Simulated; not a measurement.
# Carriers in Ga2O3

How do electrons and holes move in Ga2O3? Find the band edges, their curvature and the transport coefficients against doping.

Main program and level: unnamed code; DFT PBEsol, scalar-relativistic, plane waves, PAW; PAW set soft_1.

**What experiment says.**

“Photoelectric Studies as the Key to Understanding the Nonradiative Processes in Chromium Activated NIR Materials” (2024, pmc:11328124) reports for Ga2O3, beta, monoclinic, by diffuse reflectance, Tauc plot (solid-state synthesised powder, 1400 C in air, 300 K): band gap (optical gap, direct-transition analysis, x = 0.0) 4.6 eV [Direct-transition Tauc analysis of powder; fundamental gap is indirect, about 0.04 eV …].

“Cd acceptors in Ga2O3, an atomistic view” (2019, arxiv:1908.09569) quotes from earlier work for Ga2O3, beta, monoclinic (bulk crystal): effective mass (electron, conduction band minimum at Gamma) 0.28 m_e [literature value quoted in passing in the theory part; direction and method not stated].

### Step 1. The starting structure

Symmetry: C2/m, No. 12, monoclinic system. Conventional cell: a = 12.214 Å, b = 3.037 Å, c = 5.798 Å, α = 90.00°, β = 103.83°, γ = 90.00°. Ga has 4 O at 1.83 to 1.86 Å nearest. Nearest to Ga lie 6 O at 1.94 to 2.07 Å. Nearest to O lie 3 Ga at 1.83 to 1.94 Å. Nearest to O lie 4 Ga at 1.86 to 2.07 Å. O has 3 Ga at 1.83 to 1.94 Å nearest. Farther neighbours and most contacts between anions are not listed.

Structure file:

```cif
data_structure
_symmetry_space_group_name_H-M 'P 1'
_symmetry_Int_Tables_number 1
_cell_length_a 6.2930
_cell_length_b 6.2930
_cell_length_c 5.7981
_cell_angle_alpha 103.414
_cell_angle_beta 103.414
_cell_angle_gamma 27.928
_cell_volume 104.42
loop_
_atom_site_label
_atom_site_type_symbol
_atom_site_fract_x
_atom_site_fract_y
_atom_site_fract_z
_atom_site_occupancy
Ga1 Ga 0.09050 0.09050 0.79460 1
Ga2 Ga 0.90950 0.90950 0.20540 1
Ga3 Ga 0.65866 0.65866 0.31402 1
Ga4 Ga 0.34134 0.34134 0.68598 1
O5 O 0.16450 0.16450 0.10980 1
O6 O 0.83550 0.83550 0.89020 1
O7 O 0.17330 0.17330 0.56320 1
O8 O 0.82670 0.82670 0.43680 1
O9 O 0.49590 0.49590 0.25660 1
O10 O 0.50410 0.50410 0.74340 1
```

### Step 2. A first look on a coarse mesh

A coarse mesh with broad smearing shows cheaply whether there is a gap and how far the cell is from rest. The later settings follow from it.

input.yaml reads:

```yaml
crystal:
  lattice:
    - [6.107, -1.51855, 0.0]
    - [6.107, 1.51855, 0.0]
    - [-1.3859888959, 0.0, 5.630008738]
  atoms:
    - { symbol: Ga, position: [0.0905, 0.0905, 0.7946] }
    - { symbol: Ga, position: [0.9095, 0.9095, 0.2054] }
    - { symbol: Ga, position: [0.65866, 0.65866, 0.31402] }
    - { symbol: Ga, position: [0.34134, 0.34134, 0.68598] }
    - { symbol: O, position: [0.1645, 0.1645, 0.1098] }
    - { symbol: O, position: [0.8355, 0.8355, 0.8902] }
    - { symbol: O, position: [0.1733, 0.1733, 0.5632] }
    - { symbol: O, position: [0.8267, 0.8267, 0.4368] }
    - { symbol: O, position: [0.4959, 0.4959, 0.2566] }
    - { symbol: O, position: [0.5041, 0.5041, 0.7434] }
kpoints:
  mp_grid: { grid: [6, 6, 4] }
hamiltonian:
  xc: pbesol
  pseudopotentials: { kind: paw, paw: { folder: soft_1 }, xc_functional: pbe }
scf:
  occupations: { method: gaussian, width: 0.1 }
output:
  forces: true
  stress: true
  eigenvalues: true
basis:
  ecutwfc: 600.0
```

Started as:

```sh
$ dft run input.yaml --threads 8 --pin off --max-ram 16384MiB --backend cpu --events-out ev --progress --plain --runs-dir out
```

Numbers of over 12 decimals in the logs are rounded to 6 here.

The program printed:

```text
basis.fft_grid_basis auto: the FFT boxes are laid along the combinations [[1, -1, 0], [0, 1, 0], [0, 0, 1]] of the cell's own vectors, 3.037, 6.293 and 5.798 Å long. The dense box has 25×54×48 points. Along the cell's own vectors, as sized, it would have 54×54×48, 2.16 times as many. Of the 4 symmetry operations that the crystal satisfies within crystal.symmetry.tolerance (time reversal apart; of a slab, those that k [...]
Engine: dft, aarch64-unknown-linux-gnu
Pseudopotentials: kind: paw
Pseudopotential: Ga, paw, valence charge 13, recommended cutoff 420 eV (normal), soft_1/Ga.paw
Pseudopotential: O, paw, valence charge 6, recommended cutoff 420 eV (normal), soft_1/O.paw
Functional definition: PBEsol
  exchange = pbesol_x
  correlation = pbesol_c
Crystal: 10 atoms, lattice volume = 104.423 Å³
Basis set: ecut = 600 eV, 3459 PW (Γ), FFT grids on a1−a2, a2, a3, exchange–correlation on 50×108×96 points (8 copies of the dense FFT grid, shifted against one another)
Bands: 54, of which v1, the nominal top of the filled ones, is band 44 counted from 1 (43 counted from 0)
Symmetry: 4 space group operations
Space group: C2/m (ITA 12), of the structure as read, at distance tolerance 4.7e-5 Å
k-points: 47 of 144
Non-local potential: Ga, projectors of the file, l = 0: 2, l = 1: 2, l = 2: 3, l = 3: 1
Non-local potential: O, projectors of the file, l = 0: 2, l = 1: 2, l = 2: 1
PAW form: soft (Blöchl's): semilocal exchange-correlation on the pseudo side does not see the compensation charge
PAW frozen core: Ga, regenerated for the run's functional, and the local potential with it (the file was generated under x = pbe(κ = 0.804, μ = 0.219515), c = pbe(β = 0.066725))
PAW frozen core: O, regenerated for the run's functional, and the local potential with it (the file was generated under x = pbe(κ = 0.804, μ = 0.219515), c = pbe(β = 0.066725))
PAW one-centre angular grid: Ga, 590 points (default); XC on 64 Gauss nodes
PAW one-centre angular grid: O, 110 points (default); XC on 64 Gauss nodes
Initial density: superposition of atomic densities (chi_scale 0.1, normalization cell, long waves kept (reshape's long-wave potential 0.03 eV rms))
Initial wavefunctions: pseudopotential atomic-orbital guess
Functional: x = pbesol(κ = 0.804, μ = 0.123457), c = pbesol(β = 0.046)
SCF iter   1: F=—  HF=-18344.142420 eV  |F-HF|=—  |Δ(HF+E_count)|=         —  Δρ=1.18e-1  dr2=6.63e0  ethr=3.10e-3  ⟨swp⟩=5.6  Hψ=8557  notcnv=0  defer=10
preconditioner: auto → Resta (q_TF=auto, 2.652 Å⁻¹)  ε∞=4.3  [insulator: Δε(μ)=2.769 eV  Ē_g=18.801 eV  σ=0.100 eV  W_gap=1.00  n_scr=34 (ndim 8)  ℏωp=34.1 eV  f_vac=0.000  D(μ)=0.00/eV (n_scr^D=0)  ε∞_Penn≈4.3]
SCF iter   2: F=—  HF=-18342.486478 eV  |F-HF|=—  |Δ(HF+E_count)|=    1.66e0  Δρ=5.36e-2  dr2=1.40e0  ethr=3.10e-3  ⟨swp⟩=2.0  Hψ=5034  notcnv=0  defer=183
SCF iter   3: F=—  HF=-18341.948201 eV  |F-HF|=—  |Δ(HF+E_count)|=   5.38e-1  Δρ=1.50e-2  dr2=1.77e-1  ethr=1.60e-3  ⟨swp⟩=2.0  Hψ=4428  notcnv=0  defer=183
SCF iter   4: F=—  HF=-18341.870229 eV  |F-HF|=—  |Δ(HF+E_count)|=   7.80e-2  Δρ=4.76e-3  dr2=1.83e-2  ethr=2.01e-4  ⟨swp⟩=2.0  Hψ=4428  notcnv=0  defer=183
SCF iter   5: F=—  HF=-18341.883367 eV  |F-HF|=—  |Δ(HF+E_count)|=   1.31e-2  Δρ=2.72e-3  dr2=4.86e-3  ethr=2.08e-5  ⟨swp⟩=2.0  Hψ=4363  notcnv=0  defer=89
automatic band count: iteration 5 solves 52 bands in place of 54: the levels show a gap, and the empty bands left out lie too high to hold charge; the band table lists the bands solved (type scf.n_extra_bands for more)
SCF iter   6: F=—  HF=-18341.885150 eV  |F-HF|=—  |Δ(HF+E_count)|=   1.78e-3  Δρ=4.35e-4  dr2=1.63e-4  ethr=5.52e-6  ⟨swp⟩=2.0  Hψ=4140  notcnv=0  defer=89
SCF iter   7: F=—  HF=-18341.885311 eV  |F-HF|=—  |Δ(HF+E_count)|=   1.60e-4  Δρ=3.42e-4  dr2=9.25e-5  ethr=1.85e-7  ⟨swp⟩=2.0  Hψ=4411  notcnv=0  defer=89
SCF iter   8: F=—  HF=-18341.885295 eV  |F-HF|=—  |Δ(HF+E_count)|=   1.56e-5  Δρ=7.47e-5  dr2=3.77e-6  ethr=1.05e-7  ⟨swp⟩=2.0  Hψ=4399  notcnv=0  defer=89
SCF iter   9: F=—  HF=-18341.885297 eV  |F-HF|=—  |Δ(HF+E_count)|=   1.55e-6  Δρ=1.46e-5  dr2=2.14e-7  ethr=4.29e-9  ⟨swp⟩=2.0  Hψ=4139  notcnv=0  defer=89
SCF iter  10: F=-18341.885297 eV  HF=-18341.885297 eV  |F-HF|=7.57e-8  |Δ(HF+E_count)|=   1.72e-7  Δρ=7.47e-6  dr2=3.95e-8  ethr=1.14e-10  ⟨swp⟩=9.1  Hψ=10780  notcnv=0
SCF 1 converged in 10 iterations: F = -18341.885297 eV  dr2 = 3.95e-8
  greatest PAW one-centre occupation: 0.998 electrons in one spin orbital (limit 2), on the Ga atom at site 3 (counted from 0), in its partial waves of l = 2
SCF converged after 10 iterations
Free energy (F): -18341.885297 eV
Harris-Foulkes:  -18341.885297 eV  (|F-HF|=7.57e-8)
Internal energy: -18341.885297 eV  (E = F + TS)
E sigma→0 (E₀):  -18341.885297 eV
Fermi energy:    9.216390 eV
--- Per-component energies (eV) ---
  E_band       = -104.524384
  E_kinetic    = 1460.630984
  E_local      = -6971.670970  (includes V_loc(G=0)·N_el)
  E_nonlocal   = -25.314840
  E_hartree    = 4076.114581
  E_xc         = -670.274908
  E_vxc        = -763.151889  (∫ρ·V_xc dr)
  E_paw        = -8790.261291  (= ΣΔE_a)
  E_vpaw       = -1957.246687  (= ΣTr[D̂ρ^β])
  E_aug_tail   = 0.001093  (compensation charges beyond the density's cutoff)
  E_ewald      = -7424.773589
  E_core_change = 3.663644  (= ΣΔE_core)
  E_smearing   = -0.000000  (= −TS)
  E_closure    = 0.000000  (closes the sum)
  Σ components = -18341.885297   (vs F -18341.885297, Δ=0.00e0)
--- Forces (eV/Å), atoms counted from 1 ---
  atom   1  Ga     0.05512405    -0.00000000     0.06468292
  atom   2  Ga    -0.05512405     0.00000000    -0.06468292
  atom   3  Ga    -0.01778640    -0.00000000     0.05364299
  atom   4  Ga     0.01778640     0.00000000    -0.05364299
  atom   5  O      0.08754249     0.00000000    -0.05096038
  atom   6  O     -0.08754249    -0.00000000     0.05096038
  atom   7  O      0.02095391     0.00000000    -0.05596116
  atom   8  O     -0.02095391    -0.00000000     0.05596116
  atom   9  O      0.11013188     0.00000000     0.02573782
  atom  10  O     -0.11013188     0.00000000    -0.02573782
  max |Σ_I F_I| component: 1.73e-17 eV/Å
--- Stress (GPa, compression-positive) ---
        2.543864       0.000000       0.047195
        0.000000       2.853110      -0.000000
        0.047195      -0.000000       2.041582
  P = ⅓ Tr σ = 2.4795 GPa (24.795 kbar)
--- Band table (eV; the first three rows and the last of 47) ---
  k-point 0: bands = [... 40 lower, 7.3842, 7.5685, 7.7597, 8.0303, 10.3906, 13.6964, 14.6820, 14.7658, ... 4 higher]
  k-point 1: bands = [... 40 lower, 7.4015, 7.4803, 7.5724, 7.7801, 11.3349, 13.8688, 14.5242, 14.8990, ... 4 higher]
  k-point 2: bands = [... 40 lower, 7.3841, 7.4159, 7.5470, 7.7406, 12.7781, 12.9032, 14.7337, 15.2184, ... 4 higher]
  k-point 46: bands = [... 40 lower, 7.4081, 7.4389, 7.4507, 8.0416, 13.1987, 13.3103, 14.2484, 14.5508, ... 4 higher]
```

Elapsed: 4.8 s, on 8 threads of Arm Neoverse V1, shared host; peak memory 0.9 GiB; 36 s of CPU time.

Numbers from this step:

* free energy: -18341.8853 eV
* pressure: 2.480 GPa
* energy per atom: -1834.1885 eV
* volume per atom: 10.44 Å³/atom
* VBM k: -0.5, -0.5, -0.5
* CBM k: 0, 0, 0
* gap on the ground-state mesh: 2.349 eV
* direct gap on the ground-state mesh: 2.360 eV

Force by atom:

```
atom  x (eV/Å)  y (eV/Å)  z (eV/Å)   size
 Ga1     0.055     0.000     0.065  0.085
 Ga2    -0.055     0.000    -0.065  0.085
 Ga3    -0.018     0.000     0.054  0.057
 Ga4     0.018     0.000    -0.054  0.057
  O5     0.088     0.000    -0.051  0.101
  O6    -0.088     0.000     0.051  0.101
  O7     0.021     0.000    -0.056  0.060
  O8    -0.021     0.000     0.056  0.060
  O9     0.110     0.000     0.026  0.113
 O10    -0.110     0.000    -0.026  0.113
```

The cell starts compressed (2.5 GPa), and the mesh shows a gap of 2.35 eV.

(Part 1 of 4 ends here.)

[Launcher and loader lines and one remark on files are left out of these logs.]

[Logs are printed without paths, hosts, clocks, repeated set-up lines and the standing remarks that a program may print on its own settings, such as how far it seeks lower states.]

[Hosts, paths, dates, database ids (printed as entryN), source tags and the programs' standing remarks are cut or masked in the printed files.]
